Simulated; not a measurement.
# One crystal, many levels of theory: InSe (layers cut from the bulk crystal)

Which level of theory is worth its cost for the gap of InSe (layers cut from the bulk crystal)?

Calculated with an electronic-structure code; density functionals, hybrids and G0W0, plane waves, PAW.

This is a report of a sequence of runs, with most program output left out.

In doubt: masses and optical values from hybrid runs of this build are listed as unsure (step 8), which bears on the screening that GW takes from such a start.

## Step 1: Starting point

The cell holds 4 atoms: 2 Se and 2 In. Its edges and angles: a = 4.028 Å, b = 4.028 Å, c = 34.000 Å, α = 90.0°, β = 90.0°, γ = 120.0°. It derives from InSe. Vacuum lies along c.

The structure was relaxed with PBE-D3(BJ). At the settings of the band run the largest force is still 0.07 eV/Å. The runs that relaxed it are not among those shown. The default PAW set here is soft_2. Its files were made with PBE. The Coulomb interaction is cut off across the vacuum.

## Step 2: PBE on the 6×6×1 mesh

Levels along a band path, at the cheap level, show where the edges lie and whether the meshes to come will hold them.

This step: DFT, PBE, plane waves, PAW.

input.yaml reads:

```yaml
crystal:
  lattice:
    - [4.0283608186, 0.0, 0.0]
    - [-2.0141804093, 3.4886628045, 0.0]
    - [0.0, 0.0, 34.0]
  atoms:
    - { symbol: Se, position: [0.3333333333, 0.6666666667, 0.4208345916] }
    - { symbol: In, position: [0.6666666667, 0.3333333333, 0.4589064024] }
    - { symbol: In, position: [0.6666666667, 0.3333333333, 0.5410935976] }
    - { symbol: Se, position: [0.3333333333, 0.6666666667, 0.5791654084] }
  periodic: [true, true, false]
kpoints:
  mp_grid: { grid: [6, 6, 1] }
  band_path:
    path:
      - [0, 0, 0]
      - [0.5, 0, 0]
      - [0.3333333333333, 0.3333333333333, 0]
      - [0, 0, 0]
    npoints: 10
hamiltonian:
  xc: pbe
scf:
  occupations: { method: fermi_dirac, width: 0.02 }
  n_extra_bands: 5
output:
  eigenvalues: true
  forces: true
  stress: true
  write_density: true
  write_potential: true
  elf: true
  volumetric_format: npy
```

Run with:

```
$ dft run input.yaml --threads 3 --pin off --max-ram 92160MiB --backend cuda --events-out ev --progress --plain --runs-dir out --devices 1 --max-vram 13GiB  # rebuilt from the run's record
```

The job ended after 12 s (1 × NVIDIA H100 80GB HBM3 (shared by 6 runs) with 3 threads of AMD EPYC 7R13 (Zen 3), shared host; peak memory 1.1 GiB).

This step gave:

```
filled bands                    : 29
gap                             : 1.622 eV
valence top at                  : k = (0.100, 0.100, 0.000)
conduction bottom at            : Γ
least direct gap                : 1.693 eV
cell height                     : 34 Å
thickness between outer atoms   : 5.383 Å
ionisation potential (top face) : 5.987 eV
electron affinity (top face)    : 4.365 eV
```

The gap is indirect, with the least direct gap 0.07 eV higher.

## Step 3: PBE+SOC on the 6×6×1 mesh

Spin-orbit coupling can split or shift the edges; a non-collinear run measures by how much.

This step: DFT, PBE with spin-orbit coupling, plane waves, PAW.

Changes to input.yaml since step 2:

```diff
@@ -23,4 +23,7 @@
 scf:
-  occupations: { method: fermi_dirac, width: 0.02 }
-  n_extra_bands: 5
+  occupations: { method: fixed }
+  n_extra_bands: 10
+magnetization:
+  noncollinear: true
+  spin_orbit: true
 output:
@@ -29,5 +32 @@
   stress: true
-  write_density: true
-  write_potential: true
-  elf: true
-  volumetric_format: npy
```

Wall time 11 s (1 × NVIDIA H100 80GB HBM3 (shared by 6 runs) with 3 threads); peak memory 1.8 GiB.

Numbers from this step:

* filled bands: 58
* gap: 1.599 eV
* valence top at: k = (0.067, 0.067, 0.000)
* conduction bottom at: Γ
* least direct gap: 1.634 eV
* cell height: 34 Å
* thickness between outer atoms: 5.383 Å
* ionisation potential (top face): 5.955 eV
* electron affinity (top face): 4.357 eV

The gap stands −0.02 eV against PBE.

## Step 4: r2SCAN on the 6×6×1 mesh

r2SCAN sits between gradient functionals and hybrids in what it does to gaps, at little more than semilocal cost.

This step: DFT, r2SCAN, plane waves, PAW.

input.yaml, the sections that differ from step 3:

```yaml
kpoints:
  mp_grid: { grid: [6, 6, 1] }
  band_path:
    path:
      - [0.0, 0.0, 0.0]
      - [0.5, 0.0, 0.0]
      - [0.3333333333, 0.3333333333, 0.0]
      - [0.1, 0.1, 0.0]
    npoints: 1
hamiltonian:
  xc: r2scan
scf:
  occupations: { method: fixed }
  n_extra_bands: 5
# crystal, output: as in step 3
# magnetization: removed
```

Elapsed: 7.4 s, on 1 × NVIDIA H100 80GB HBM3 (shared by 6 runs) with 3 threads; peak memory 1.6 GiB.

This step gave:

```
gap                             : 2.048 eV
valence top at                  : k = (0.100, 0.100, 0.000)
conduction bottom at            : Γ
least direct gap                : 2.104 eV
ionisation potential (top face) : 6.292 eV
electron affinity (top face)    : 4.244 eV
```

The gap stands +0.43 eV against PBE.

## Step 5: HSE06 on the 6×6×1 mesh

HSE06 mixes in a quarter of exact exchange at short range. Exchange couples all pairs of k points, which makes a full band path dear, so levels are read on the mesh and at chosen points.

This step: DFT, HSE06, plane waves, PAW.

Changes to input.yaml since step 4:

```diff
@@ -21,3 +21,3 @@
 hamiltonian:
-  xc: r2scan
+  xc: hse06
 scf:
@@ -25,5 +25,4 @@
   n_extra_bands: 5
+  convergence: { dr2_threshold: 1.0e-10 }
 output:
   eigenvalues: true
-  forces: true
-  stress: true
```

The job ended after 45 s (1 × NVIDIA H100 80GB HBM3 (shared by 6 runs) with 3 threads; peak memory 1.8 GiB).

This step gave:

```yaml
gap: 2.404 eV
valence_top_at: k = (0.100, 0.100, 0.000)
conduction_bottom_at: Γ
least_direct_gap: 2.460 eV
ionisation_potential_top_face: 6.537 eV
electron_affinity_top_face: 4.134 eV
```

The gap stands +0.78 eV against PBE.

## Step 6: PBE0 on the 6×6×1 mesh

PBE0 differs from HSE06 by long-range exchange, so the pair shows what that tail is worth.

This step: DFT, PBE0, plane waves, PAW.

Changes to input.yaml since step 5:

```diff
@@ -21,3 +21,3 @@
 hamiltonian:
-  xc: hse06
+  xc: pbe0
 scf:
@@ -25,3 +25,2 @@
   n_extra_bands: 5
-  convergence: { dr2_threshold: 1.0e-10 }
 output:
```

Elapsed: 31 s, on 1 × NVIDIA H100 80GB HBM3 (shared by 6 runs) with 3 threads; peak memory 1.8 GiB; 41 s of CPU time.

This step gave:

```yaml
gap: 3.055 eV
valence_top_at: k = (0.100, 0.100, 0.000)
conduction_bottom_at: Γ
least_direct_gap: 3.116 eV
ionisation_potential_top_face: 6.890 eV
electron_affinity_top_face: 3.834 eV
```

The gap stands +1.43 eV against PBE.

## Step 7: G0W0@PBE, 6×6×1 mesh, 776 empty bands, screening to 80 eV

G0W0 replaces the xc potential by the self-energy, built once from these orbitals. Only a window of levels is corrected, while the sums run over the empty bands that the input names.

This step: G0W0 on PBE, plane waves, PAW.

Changes to input.yaml since step 6:

```diff
@@ -13,15 +13,12 @@
   mp_grid: { grid: [6, 6, 1] }
-  band_path:
-    path:
-      - [0.0, 0.0, 0.0]
-      - [0.5, 0.0, 0.0]
-      - [0.3333333333, 0.3333333333, 0.0]
-      - [0.1, 0.1, 0.0]
-    npoints: 1
 hamiltonian:
-  xc: pbe0
+  xc: pbe
 scf:
   occupations: { method: fixed }
-  n_extra_bands: 5
-output:
-  eigenvalues: true
+  convergence: { dr2_threshold: 1.0e-10 }
+gw:
+  n_empty_bands: 776
+  ecut_chi: 80.0
+  qp_bands: [v2, c2]
+  qp_kpoints: band_edges
+  screening: { model: contour_deformation }
```

Elapsed: 35 s, on 1 × NVIDIA H100 80GB HBM3 (shared by 6 runs) with 3 threads; peak memory 2.9 GiB; 42 s of CPU time.

This step gave:

* bands summed: 805
* plane waves in the screening matrix: 727
* G0W0 gap on the mesh: 2.832 eV
* k of the valence top: 0, 0.1667, 0
* k of the conduction bottom: 0, 0, 0
* starting gap on the mesh: 1.625 eV
* least direct G0W0 gap on the computed points: 2.899 eV

The gap on the mesh goes from 1.62 eV to 2.83 eV, a correction of +1.21 eV. Between the two edge states, bare exchange in place of the xc potential would open the gap by 5.31 eV, and correlation takes back 4.10 eV.

## Step 8: G0W0@HSE06, 6×6×1 mesh, 360 empty bands, screening to 48 eV

One-shot GW remembers its start. Another functional's orbitals and levels show by how much. Bands and cutoff are not those of the step before, so part of the change comes from them.

This step: G0W0 on HSE06, plane waves, PAW.

Changes to input.yaml since step 7:

```diff
@@ -14,9 +14,8 @@
 hamiltonian:
-  xc: pbe
+  xc: hse06
 scf:
   occupations: { method: fixed }
-  convergence: { dr2_threshold: 1.0e-10 }
 gw:
-  n_empty_bands: 776
-  ecut_chi: 80.0
+  n_empty_bands: 360
+  ecut_chi: 48.0
   qp_bands: [v2, c2]
```

The job ended after 75 s (1 × NVIDIA H100 80GB HBM3 (shared by 6 runs) with 3 threads; peak memory 2.5 GiB; 94 s of CPU time).

This step gave:

```yaml
bands_summed: 389
plane_waves_in_the_screening_matrix: 351
g0w0_gap_on_the_mesh: 3.312 eV
k_of_the_valence_top: 0, 0.1667, 0
k_of_the_conduction_bottom: 0, 0, 0
starting_gap_on_the_mesh: 2.406 eV
least_direct_g0w0_gap_on_the_computed_points: 3.385 eV
```

Against the run with 6×6×1 mesh, 776 empty bands, screening to 80 eV on PBE, the gap moves by +0.48 eV, while the start moved by +0.78 eV.

## Step 9: The ladder

Times are wall times on 1 × NVIDIA H100 80GB HBM3 (shared by 6 runs) with 3 threads of AMD EPYC 7R13 (Zen 3), shared host, good to a factor of about two. G0W0 rows are gaps on the mesh, lowered by the amount that the mesh misses the start's edges, a rough step that assumes the same correction there, and left as they are where G0W0 moved an edge. Each GW time includes its own self-consistent start, and the row with a band path holds that path's cost.

```csv
level,mesh,"empty bands, cutoff",gap (eV),least direct gap (eV),time
PBE,6×6×1,-,1.62,1.69,12 s
PBE+SOC,6×6×1,-,1.60,1.63,11 s
r2SCAN,6×6×1,-,2.05,2.10,7.4 s
HSE06,6×6×1,-,2.40,2.46,45 s
PBE0,6×6×1,-,3.06,3.12,31 s
G0W0@PBE,6×6×1,"776, 80 eV",2.83,-,35 s
G0W0@HSE06,6×6×1,"360, 48 eV",3.31,-,75 s
```

## Step 10: What came out

| Quantity | Value |
| --- | --- |
| PBE | 1.62 eV |
| PBE+SOC | 1.60 eV |
| r2SCAN | 2.05 eV |
| HSE06 | 2.40 eV |
| PBE0 | 3.06 eV |
| G0W0@PBE | 2.83 eV (805 bands) |
| G0W0@HSE06 | 3.31 eV (389 bands) |
| how G0W0 is read | gap on the mesh, lowered by the amount that the mesh misses the start's edges, a rough step that assumes the same correction there |
| known limits | not at the basis limit; coarse mesh for a sheet; no spin-orbit coupling |

In words: The lowest rung within 0.25 eV of G0W0@PBE is PBE0 (3.06 eV), though that yardstick moves with the start of G0W0. Of the functionals, PBE0 lies nearest G0W0@PBE (+0.23 eV). The G0W0 values span 0.48 eV over their starting points, which themselves span 0.78 eV; the highest and lowest are at different counts of bands, so the spread is not like for like. PBE0 lies 0.65 eV above HSE06, from the long-range exchange that HSE06 screens away. Spin-orbit coupling changes the PBE gap by −0.02 eV; only rows marked SOC hold it. The G0W0 rows differ in bands and cutoff, so their differences hold a basis part of either sign. Bands and cutoff are finite, so the gap is not at the basis limit. The miss can reach some tenths of an eV and take either sign; the mesh is an error of its own. The mesh in the plane is coarse for a sheet; gap and any exciton binding can still move on denser ones.

[Paths, hosts, dates, memory and timing lines, banners, echoed tables and standing remarks are left out of the program output.]

[Logs are printed without paths, hosts, clocks, repeated set-up lines and the standing remarks that a program may print on its own settings, such as how far it seeks lower states.]

[Runs of the session that timed out or met a known fault of the program may be left out.]

[Cells called generated may have been cut or substituted from an entry of the Crystallography Open Database or the Materials Project.]

[Hosts, paths, dates, database ids (printed as entryN), source tags and the programs' standing remarks are cut or masked in the printed files.]
